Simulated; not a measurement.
**BaMn2P2: parallel and opposed starts**

Wanted: the moments of BaMn2P2 and the energy of each order that was tried.

Main program and level: unnamed code; PBE; plane-wave spin-polarised DFT, collinear, default PAW files, self-consistent single point.

**What experiment says.**

“Short- and long-range magnetic order in LaMnAsO” (2015, arxiv:1512.07085) quotes from earlier work for BaMn2P2 (literature sample): moment (ordered moment per Mn at low temperature) 4.2 ± 0.1 μB [literature value in a comparison table; exact low temperature not stated].

## (1) The starting structure

The structure is tetragonal, space group I4/mmm (No. 139). Conventional cell: a = 4.037 Å, b = 4.037 Å, c = 13.061 Å, α = 90.00°, β = 90.00°, γ = 90.00°. Nearest to Ba lie 8 P at 3.41 Å. Nearest to Mn lie 4 P at 2.46 Å. Nearest to P lie 4 Mn at 2.46 Å and 4 Ba at 3.41 Å. Farther neighbours are not listed.

## (2) Start 1: ferro ++

The first start has every moment pointing the same way.

input.yaml reads:

```yaml
crystal:
  lattice:
    - [-2.0185, 2.0185, 6.5305]
    - [2.0185, -2.0185, 6.5305]
    - [2.0185, 2.0185, -6.5305]
  atoms:
    - { symbol: Ba, position: [0.0, 0.0, 0.0] }
    - { symbol: Mn, position: [0.75, 0.25, 0.5], spin: 3.5 }
    - { symbol: Mn, position: [0.25, 0.75, 0.5], spin: 3.5 }
    - { symbol: P, position: [0.357, 0.357, 0.0] }
    - { symbol: P, position: [0.643, 0.643, 0.0] }
magnetization:
  spin_polarized: true
kpoints:
  mp_grid: { grid: [16, 16, 16] }
hamiltonian:
  xc: pbe
scf:
  occupations: { method: fermi_dirac, width: 0.05 }
  lower_state_search: "off"
checkpoint:
  write: ground.run
  compress: false
  write_wavefunctions: false
  write_every: 100000
```

Started as:

```console
$ dft run input.yaml --threads 4 --pin off --max-ram 8192MiB --backend cpu --events-out ev --progress --plain --runs-dir out
```

Then come: order 2, typed as antiferro q=(0,1/2,0) +−+−; run 3 (antiferro +−); start 4: antiferro q=(0,0,1/2) +−+−; ranking; check by the couplings. Settings of the main run: cutoff 420 eV, 16×16×16 k-mesh, Fermi-Dirac occupations, smearing width 0.05 eV, search for lower states off, start orbitals atoms.

In doubt: couplings from runs with rigid moments are approximate, which bears on exchange couplings and what follows from them.

Q: Predict the largest site moment in that state and net moment a cell in that state.

Opposed moments of equal size cancel, so the cell has no net moment. Symmetry leaves 3 kinds of site among the 5 atoms, and equivalent atoms carry values of equal size. Of the runs that finished, the antiferromagnetic state from the start «antiferro +−» lies lowest, with moments up to 3.30 μB, 153 meV a magnetic atom below the next, another antiferromagnetic state.

* lowest state found: antiferromagnetic (started as antiferro +−)
* largest site moment in that state: 3.30 μB
* net moment a cell in that state: 0 μB
* next state: antiferromagnetic, 153 meV a magnetic atom higher

The couplings rank the orders as the self-consistent runs do; the largest miss is 129 meV, on an order at 153 meV.

Computed beside measured:

```
        quantity  measured             PBE
moment (Mn) (μB)       4.2  3.30 (-21.5 %)
```

Measured values from arxiv:1512.07085 (2015).

Verdict: The moment is off by -21.5 %. No cell relaxation is part of this session.

Measured cost of this study's runs, whether or not they are used above (PBE, spin-polarised, BaMn2P2, cutoff 420 eV), all on 4 threads of Arm Neoverse V2, shared host:

| run | atoms | k-mesh | runs | wall time |
| --- | --- | --- | --- | --- |
| SCF | 5 | 16×16×16 | 2 | 77 to 88 s each |
| SCF | 10 | 16×8×16 | 1 | 4 min |
| SCF | 10 | 16×16×8 | 1 | 1.9 min |
| SCF, exchange couplings and bands, from a saved state | 5 | 16×16×16 | 1 | 6.5 min |

Each time is that of one step. Some steps read the files of earlier runs, which need not all be listed here.

[Logs and program files are shortened in this print: banners, set-up blocks, solver, clock and traceback lines can be left out without a mark of their own.]

[Logs are printed without paths, hosts, clocks, repeated set-up lines and the standing remarks that a program may print on its own settings, such as how far it seeks lower states.]

[Hosts, paths, dates, database ids (printed as entryN), source tags and the programs' standing remarks are cut or masked in the printed files.]

[Where a cell is said to come from a database of computed structures, the database is the Materials Project.]
